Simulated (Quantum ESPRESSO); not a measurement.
# CuCl (Nantokite): phonons by level of theory

Wanted: the same phonon run on CuCl (Nantokite) at several levels.

Program: Quantum ESPRESSO 7.5. Level of theory: DFT LDA, scalar-relativistic, plane waves, PseudoDojo norm-conserving pseudopotentials. Results are calculated unless marked as measured.

This is a report of a sequence of runs, with most program output left out.

The database entry behind the starting cell differs from later determinations by our own check (0.1 to 0.3 % short, probably kX units), so it need not match the best structure at ambient conditions.

In doubt: a PseudoDojo file used here is known to give poor structures and forces (steps 8, 9, 10, 11, 12, 13, 14), which bears on pressures, cells, forces and phonons.

### Step 1. The structure

The structure is cubic, space group F-43m (No. 216). Conventional cell: a = 5.406 Å, b = 5.406 Å, c = 5.406 Å, α = 90.00°, β = 90.00°, γ = 90.00°. Cu has 4 Cl at 2.34 Å nearest. Nearest to Cl lie 4 Cu at 2.34 Å. Farther neighbours and most contacts between anions are not listed.

### Step 2. A first look

A cheap run with smearing and empty bands tells whether the crystal has a gap, which decides between fixed occupations and smearing later on.

Contents of probe.in:

```
&CONTROL
  calculation = 'scf'
  prefix      = 'x'
  outdir      = './tmp'
  pseudo_dir  = './pseudo'
  tprnfor     = .true.
  tstress     = .true.
  verbosity   = 'high'
/
&SYSTEM
  ibrav       = 0
  nat         = 2
  ntyp        = 2
  ecutwfc     = 92.0
  occupations = 'smearing'
  smearing    = 'gaussian'
  degauss     = 0.01
/
&ELECTRONS
  conv_thr         = 1.0d-07
  mixing_beta      = 0.7
  electron_maxstep = 100
/
ATOMIC_SPECIES
 Cu     63.5460  Cu.upf
 Cl     35.4500  Cl.upf
CELL_PARAMETERS angstrom
     0.000000000    2.702850000    2.702850000
     2.702850000    0.000000000    2.702850000
     2.702850000    2.702850000    0.000000000
ATOMIC_POSITIONS crystal
 Cu     0.000000000   0.000000000   0.000000000
 Cl     0.250000000   0.250000000   0.250000000
K_POINTS automatic
 6 6 6 0 0 0
```

The run is started by

```console
$ OMP_NUM_THREADS=1 mpirun -n 4 pw.x -nk 4 -in probe.in > probe.out
```

Elapsed: 5.7 s, on 4 MPI ranks of Intel Xeon at 2.70GHz, shared host; 21 s of CPU time.

Numbers from this step:

| Property | Result |
| --- | --- |
| volume per atom | 19.75 Å³ |
| pressure | -6.285 GPa |
| gap on the k-mesh | 0.3877 eV |

A gap of 0.39 eV opens on this mesh, so the crystal is taken as an insulator; the start stands at -6.3 GPa.

### Step 3. Relaxation

The relaxation runs at a cutoff a fifth above that of the response, since stress converges more slowly with the basis than frequencies do. Forces and stress are brought to rest with tight thresholds.

Contents of relax.in:

```
&CONTROL
  calculation   = 'vc-relax'
  prefix        = 'x'
  outdir        = './tmp'
  pseudo_dir    = './pseudo'
  tprnfor       = .true.
  tstress       = .true.
  forc_conv_thr = 2.0d-05
  etot_conv_thr = 1.0d-07
  nstep         = 40
/
&SYSTEM
  ibrav       = 0
  nat         = 2
  ntyp        = 2
  ecutwfc     = 110
  occupations = 'fixed'
  nbnd        = 15
/
&ELECTRONS
  conv_thr         = 1.0d-11
  mixing_beta      = 0.7
  electron_maxstep = 100
/
&IONS
/
&CELL
  press_conv_thr = 0.2
/
ATOMIC_SPECIES
 Cu     63.5460  Cu.upf
 Cl     35.4500  Cl.upf
CELL_PARAMETERS angstrom
     0.000000000    2.702850000    2.702850000
     2.702850000    0.000000000    2.702850000
     2.702850000    2.702850000    0.000000000
ATOMIC_POSITIONS crystal
 Cu     0.000000000   0.000000000   0.000000000
 Cl     0.250000000   0.250000000   0.250000000
K_POINTS automatic
 10 10 10 0 0 0
```

The run is started by

```console
$ OMP_NUM_THREADS=1 mpirun -n 4 pw.x -nk 4 -in relax.in > relax.out
```

The job ended after 2 min (4 MPI ranks; 8.1 min of CPU time).

Relaxation path:

```tsv
step	energy less that of the first step (eV)	largest force (eV/Å)	pressure (GPa)	volume (Å³)
1	0.0000	0.0000	-6.27	39.49
2	-0.0435	0.0000	-4.85	38.24
3	-0.0841	0.0000	-2.14	36.42
4	-0.0916	0.0000	0.42	35.10
5	-0.0918	0.0000	-0.03	35.31
6	-0.0918	0.0000	0.00	35.30
7	-0.0917	0.0000	-0.01	35.30
```

```tsv
conventional cell, symmetrised	before	after	change
a (Å)	5.406	5.207	-3.7 %
b (Å)	5.406	5.207	-3.7 %
c (Å)	5.406	5.207	-3.7 %
volume (Å³/atom)	19.75	17.65	-10.6 %
```

The relaxed structure:

```
CELL_PARAMETERS angstrom
0.00000 2.60367 2.60367
2.60367 0.00000 2.60367
2.60367 2.60367 0.00000
ATOMIC_POSITIONS crystal
Cu 0.00000 0.00000 0.00000
Cl 0.25000 0.25000 0.25000
```

The last row of the table of steps is pw.x's closing run on a basis chosen anew for the final cell, so its energy can jump.

Read from the output:

- volume per atom: 17.65 Å³
- pressure: -0.005 GPa
- gap on the k-mesh: 0.6202 eV

The volume changes by -10.6 % from the cell with which this run began.

### Step 4. Self-consistent run for the response

Perturbation theory inherits every error of the wavefunctions, so the threshold is set near the limit of the arithmetic. With a gap, occupations are fixed, which also allows the response to an electric field.

Contents of scf.in:

```
&CONTROL
  calculation = 'scf'
  prefix      = 'x'
  outdir      = './tmp'
  pseudo_dir  = './pseudo'
  tprnfor     = .true.
  tstress     = .true.
/
&SYSTEM
  ibrav       = 0
  nat         = 2
  ntyp        = 2
  ecutwfc     = 92.0
  occupations = 'fixed'
  nbnd        = 15
/
&ELECTRONS
  conv_thr         = 1.0d-12
  mixing_beta      = 0.7
  electron_maxstep = 100
/
ATOMIC_SPECIES
 Cu     63.5460  Cu.upf
 Cl     35.4500  Cl.upf
CELL_PARAMETERS angstrom
     0.000000000    2.603666769    2.603666769
     2.603666769    0.000000000    2.603666769
     2.603666769    2.603666769    0.000000000
ATOMIC_POSITIONS crystal
 Cu     0.000000000   0.000000000   0.000000000
 Cl     0.250000000   0.250000000   0.250000000
K_POINTS automatic
 10 10 10 0 0 0
```

The run is started by

```console
$ OMP_NUM_THREADS=1 mpirun -n 4 pw.x -nk 4 -in scf.in > scf.out
```

Wall time 21 s (4 MPI ranks); 83 s of CPU time.

This step gave:

```
pressure          : -0.01400 GPa
gap on the k-mesh : 0.6203 eV
```

The cell stands at -0.014 GPa, close enough for phonons.

### Step 5. Zone-centre response

At q = 0 one unit cell holds all displacements; symmetry groups them into irreducible representations that are solved one by one. The response to a field gives ε∞ and the Born charges, which polar modes need.

Contents of ph.in:

```
phonons
&INPUTPH
  prefix = 'x'
  outdir = './tmp'
  fildyn = 'g.dyn'
  tr2_ph = 1.0d-18
  epsil  = .true.
/
0.000000000000 0.000000000000 0.000000000000
```

The run is started by

```console
$ OMP_NUM_THREADS=1 mpirun -n 4 ph.x -nk 4 -in ph.in > ph.out
```

The job ended after 9.1 min (4 MPI ranks).

Read from the output:

| Property | Result |
| --- | --- |
| miss of the charge sum rule | 0.003710 e |
| largest acoustic frequency at the zone centre before the sum rule | 1.93 cm⁻¹ |
| highest optical zone-centre mode (no LO-TO term) | 191.4 cm⁻¹ |
| lowest optical zone-centre mode | 191.4 cm⁻¹ |
| mean high-frequency dielectric constant | 6.090 |
| largest Born charge in size (third of the trace) | 1.045 e |

Born charge (rows field, columns displacement), before the sum rule (e), principal values of the symmetric part by kind of site:

```tsv
atom	atoms with these values	low	middle	high	mean
Cu1	1	1.04	1.04	1.04	1.04
Cl2	1	-1.04	-1.04	-1.04	-1.04
```

In full for Cu1:

```
1.04 0.00 0.00
0.00 1.04 0.00
0.00 0.00 1.04
```

High-frequency dielectric tensor:

```
6.09 0.00 0.00
0.00 6.09 0.00
0.00 0.00 6.09
```

The acoustic modes at Γ come out as far as 1.9 cm⁻¹ from zero, where they should vanish, a small numerical error; the Born charges miss their sum rule by 0.0037 e, which is good.

### Step 6. Modes with the sum rule

A rigid shift of the crystal must cost nothing, but grids and finite bases break this; the acoustic sum rule is imposed before the matrix is diagonalised again. With Born charges the intensities follow, and the static dielectric tensor.

Contents of dynmat.in:

```
&INPUT
  fildyn = 'g.dyn'
  asr    = 'simple'
  fileig = 'dynmat.eig'
  lperm  = .true.
/
```

The run is started by

```console
$ dynmat.x -in dynmat.in > dynmat.out
```

Run time: 0.68 s. Hardware: 1 thread.

Numbers from this step:

```yaml
mean_static_dielectric_constant: 7.909
```

Unit eigenvectors of the mass-weighted matrix after the sum rule; no LO-TO term. Modes at Γ, with each element's share of the kinetic energy:

```tsv
mode	frequency (cm⁻¹)	symmetry	Cu %	Cl %
1	0.0	acoustic	64	36
2	0.0	acoustic	64	36
3	0.0	acoustic	64	36
4	191.4	T2	36	64
5	191.4	T2	36	64
6	191.4	T2	36	64
```

Displacements in mode 5 (191.4 cm⁻¹), the largest set to 1:
```
Cu1  0.00  0.00 -0.56
Cl2  0.00  0.00  1.00
```

Degenerate modes summed, no LO-TO term. Infrared lines, with heights relative to the strongest:

```tsv
position (cm⁻¹)	lines merged	label	IR intensity, relative
191	3	T2	100
```

Static dielectric tensor (ions relaxed, fixed cell):

```
7.91 0.00 0.00
0.00 7.91 0.00
0.00 0.00 7.91
```

The rule moves no optical mode by more than 0.1 cm⁻¹.

### Step 7. The LO-TO splitting (1 0 0)

A longitudinal polar mode sets up a macroscopic field that stiffens it; the term hangs on the direction from which q goes to zero.

Contents of dynmat.in:

```
&INPUT
  fildyn = 'g.dyn'
  asr    = 'simple'
  fileig = 'dynmat.eig'
  q(1)   = 1.0
  q(2)   = 0.0
  q(3)   = 0.0
/
```

The run is started by

```console
$ dynmat.x -in dynmat.in > dynmat.out
```

Elapsed: 0.67 s, on 1 thread.

This step gave:

```
highest mode moved by the LO-TO term : 218.1 cm⁻¹
```

Zone-centre frequencies as printed; negative means imaginary. Modes:

```tsv
mode	frequency (cm⁻¹)
1	0
2	0
3	0
4	191.4
5	191.4
6	218.1
```

The field moves one mode, from 191 to 218 cm⁻¹; the others stay.

### Step 8. Relaxing the cell and atoms, PBE, PseudoDojo NC

Each level has its own equilibrium cell, and frequencies belong to that cell.

The potential files change with the level, under the same file names as before.

This step: DFT PBE, scalar-relativistic, plane waves, PseudoDojo norm-conserving pseudopotentials (Quantum ESPRESSO 7.5).

Edit relax.in of step 3 so:

```diff
@@ -33,5 +33,5 @@
 CELL_PARAMETERS angstrom
-     0.000000000    2.702850000    2.702850000
-     2.702850000    0.000000000    2.702850000
-     2.702850000    2.702850000    0.000000000
+     0.000000000    2.603666769    2.603666769
+     2.603666769    0.000000000    2.603666769
+     2.603666769    2.603666769    0.000000000
 ATOMIC_POSITIONS crystal
@@ -40,2 +40,2 @@
 K_POINTS automatic
- 10 10 10 0 0 0
+ 8 8 8 0 0 0
```

The run is started by

```console
$ OMP_NUM_THREADS=1 mpirun -n 4 pw.x -nk 4 -in relax.in > relax.out
```

Wall time 82 s (4 MPI ranks); 5.4 min of CPU time.

Step by step:

```tsv
step	energy less that of the first step (eV)	largest force (eV/Å)	pressure (GPa)	volume (Å³)
1	0.0000	0.0000	8.23	35.30
2	-0.0612	0.0000	4.94	36.80
3	-0.0975	0.0000	2.03	38.50
4	-0.1067	0.0000	0.33	39.79
5	-0.1070	0.0000	0.03	40.05
6	-0.1070	0.0000	0.00	40.07
7	-0.1070	0.0000	0.00	40.07
8	-0.1072	0.0000	0.00	40.07
```

```tsv
conventional cell, symmetrised	before	after	change
a (Å)	5.207	5.432	+4.3 %
b (Å)	5.207	5.432	+4.3 %
c (Å)	5.207	5.432	+4.3 %
volume (Å³/atom)	17.65	20.04	+13.5 %
```

Final coordinates:

```
CELL_PARAMETERS angstrom
0.00000 2.71611 2.71611
2.71611 0.00000 2.71611
2.71611 2.71611 0.00000
ATOMIC_POSITIONS crystal
Cu 0.00000 0.00000 0.00000
Cl 0.25000 0.25000 0.25000
```

Read from the output:

```
volume per atom   : 20.04 Å³
pressure          : 0.001 GPa
gap on the k-mesh : 0.5085 eV
```

The volume changes by +13.5 % from the cell with which this run began.

### Step 9. Self-consistent run for the response, PBE, PseudoDojo NC

Edit scf.in of step 4 so:

```diff
@@ -25,5 +25,5 @@
 CELL_PARAMETERS angstrom
-     0.000000000    2.603666769    2.603666769
-     2.603666769    0.000000000    2.603666769
-     2.603666769    2.603666769    0.000000000
+     0.000000000    2.716112932    2.716112932
+     2.716112932    0.000000000    2.716112932
+     2.716112932    2.716112932    0.000000000
 ATOMIC_POSITIONS crystal
```

The run is started by

```console
$ OMP_NUM_THREADS=1 mpirun -n 4 pw.x -nk 4 -in scf.in > scf.out
```

The job ended after 22 s (4 MPI ranks).

This step gave:

```
pressure          : -0.007000 GPa
gap on the k-mesh : 0.5090 eV
```

### Step 10. Linear response at Γ, PBE, PseudoDojo NC

It starts from a fresh copy of the ground state of step 9.

ph.in is that of step 5.

The run is started by

```console
$ OMP_NUM_THREADS=1 mpirun -n 4 ph.x -nk 4 -in ph.in > ph.out
```

Elapsed: 8.4 min, on 4 MPI ranks.

Read from the output:

```
miss of the charge sum rule                                       : 0.003020 e
largest acoustic frequency at the zone centre before the sum rule : 1.59 cm⁻¹
highest optical zone-centre mode (no LO-TO term)                  : 129.8 cm⁻¹
lowest optical zone-centre mode                                   : 129.8 cm⁻¹
mean high-frequency dielectric constant                           : 5.784
largest Born charge in size (third of the trace)                  : 1.183 e
```

Born charge (rows field, columns displacement), before the sum rule (e), principal values of the symmetric part by kind of site:

```tsv
atom	atoms with these values	low	middle	high	mean
Cu1	1	1.18	1.18	1.18	1.18
Cl2	1	-1.18	-1.18	-1.18	-1.18
```

In full for Cl2:

```
-1.18  0.00  0.00
 0.00 -1.18  0.00
 0.00  0.00 -1.18
```

The acoustic modes at Γ come out as far as 1.6 cm⁻¹ from zero, where they should vanish, a small numerical error; the Born charges miss their sum rule by 0.0030 e, which is good.

### Step 11. Zone-centre analysis, PBE, PseudoDojo NC

Contents of dynmat.in:

```
&INPUT
  fildyn = 'g.dyn'
  asr    = 'simple'
  fileig = 'dynmat.eig'
  lperm  = .true.
/
```

The run is started by

```console
$ dynmat.x -in dynmat.in > dynmat.out
```

It took 0.71 s on 1 thread.

Numbers from this step:

```
mean static dielectric constant : 10.26
```

Unit eigenvectors of the mass-weighted matrix after the sum rule; no LO-TO term. Modes at Γ, with each element's share of the kinetic energy:

```tsv
mode	frequency (cm⁻¹)	symmetry	Cu %	Cl %
1	0.0	acoustic	64	36
2	0.0	acoustic	64	36
3	0.0	acoustic	64	36
4	129.8	T2	36	64
5	129.8	T2	36	64
6	129.8	T2	36	64
```

With PBE and PseudoDojo NC the highest optical mode lies at 130 cm⁻¹, -32.2 % from the first level, in a cell 13.5 % larger.

### Step 12. A frozen mode, PBE, PseudoDojo NC

The atoms are moved along one mode, by 0.015 Å at most in any Cartesian component, and the restoring forces give its frequency without the response code: a check of the response kernel of this functional.

Contents of frozen.in:

```
&CONTROL
  calculation = 'scf'
  prefix      = 'x'
  outdir      = './tmp'
  pseudo_dir  = './pseudo'
  tprnfor     = .true.
/
&SYSTEM
  ibrav       = 0
  nat         = 2
  ntyp        = 2
  ecutwfc     = 92.0
  occupations = 'fixed'
  nbnd        = 15
/
&ELECTRONS
  conv_thr         = 1.0d-11
  mixing_beta      = 0.7
  electron_maxstep = 100
/
ATOMIC_SPECIES
 Cu     63.5460  Cu.upf
 Cl     35.4500  Cl.upf
CELL_PARAMETERS angstrom
     0.000000000    2.716112932    2.716112932
     2.716112932    0.000000000    2.716112932
     2.716112932    2.716112932    0.000000000
ATOMIC_POSITIONS crystal
 Cu     0.001540381  -0.001540381  -0.001540381
 Cl     0.247238701   0.252761299   0.252761299
K_POINTS automatic
 10 10 10 0 0 0
```

The run is started by

```console
$ OMP_NUM_THREADS=1 mpirun -n 4 pw.x -nk 4 -in frozen.in > frozen.out
```

Elapsed: 57 s, on 4 MPI ranks; 3.8 min of CPU time.

This step gave:

```yaml
gap_on_the_k_mesh: 0.4922 eV
frequency_from_the_forces: 129.8 cm⁻¹
frequency_from_linear_response: 129.8 cm⁻¹
```

The forces give 129.8 cm⁻¹ against 129.8 cm⁻¹ from linear response after the sum rule.

### Step 13. The LO-TO splitting (0 0 1)

Contents of dynmat.in:

```
&INPUT
  fildyn = 'g.dyn'
  asr    = 'simple'
  fileig = 'dynmat.eig'
  q(1)   = 0.0
  q(2)   = 0.0
  q(3)   = 1.0
/
```

The run is started by

```console
$ dynmat.x -in dynmat.in > dynmat.out
```

Run time: 0.72 s. Hardware: 1 thread.

Numbers from this step:

```
highest mode moved by the LO-TO term : 172.8 cm⁻¹
```

Zone-centre frequencies as printed; negative means imaginary. Modes:

```tsv
mode	frequency (cm⁻¹)
1	0
2	0
3	0
4	129.8
5	129.8
6	172.8
```

The field moves one mode, from 130 to 173 cm⁻¹; the others stay.

### Step 14. Relaxation, PBEsol, PseudoDojo NC

The potential files change with the level, under the same file names as before.

This step: DFT PBEsol, scalar-relativistic, plane waves, PseudoDojo norm-conserving pseudopotentials (Quantum ESPRESSO 7.5).

relax.in is that of step 8.

The run is started by

```console
$ OMP_NUM_THREADS=1 mpirun -n 4 pw.x -nk 4 -in relax.in > relax.out
```

Elapsed: 79 s, on 4 MPI ranks; 5.2 min of CPU time.

Step by step:

```tsv
step	energy less that of the first step (eV)	largest force (eV/Å)	pressure (GPa)	volume (Å³)
1	0.0000	0.0000	3.45	35.30
2	-0.0108	0.0000	2.14	35.93
3	-0.0173	0.0000	0.84	36.62
4	-0.0185	0.0000	0.06	37.08
5	-0.0185	0.0000	0.00	37.12
6	-0.0185	0.0000	0.00	37.12
7	-0.0186	0.0000	0.00	37.12
```

```tsv
conventional cell, symmetrised	before	after	change
a (Å)	5.207	5.295	+1.7 %
b (Å)	5.207	5.295	+1.7 %
c (Å)	5.207	5.295	+1.7 %
volume (Å³/atom)	17.65	18.56	+5.1 %
```

Final coordinates:

```
Cu Cl
1.0
     0.00000    2.64754    2.64754
     2.64754    0.00000    2.64754
     2.64754    2.64754    0.00000
Cu Cl
1 1
Direct
  0.00000 0.00000 0.00000
  0.25000 0.25000 0.25000
```

This step gave:

```yaml
volume_per_atom: 18.56 Å³
pressure: 0.003000 GPa
gap_on_the_k_mesh: 0.5354 eV
```

The volume changes by +5.1 % from the cell with which this run began.

(Part 1 of 2 ends here.)

[Host names and launcher messages were left out of these logs when they were recorded.]

[Logs are printed without paths, hosts, clocks, repeated set-up lines and the standing remarks that a program may print on its own settings, such as how far it seeks lower states.]

[Hosts, paths, dates, database ids (printed as entryN), source tags and the programs' standing remarks are cut or masked in the printed files.]
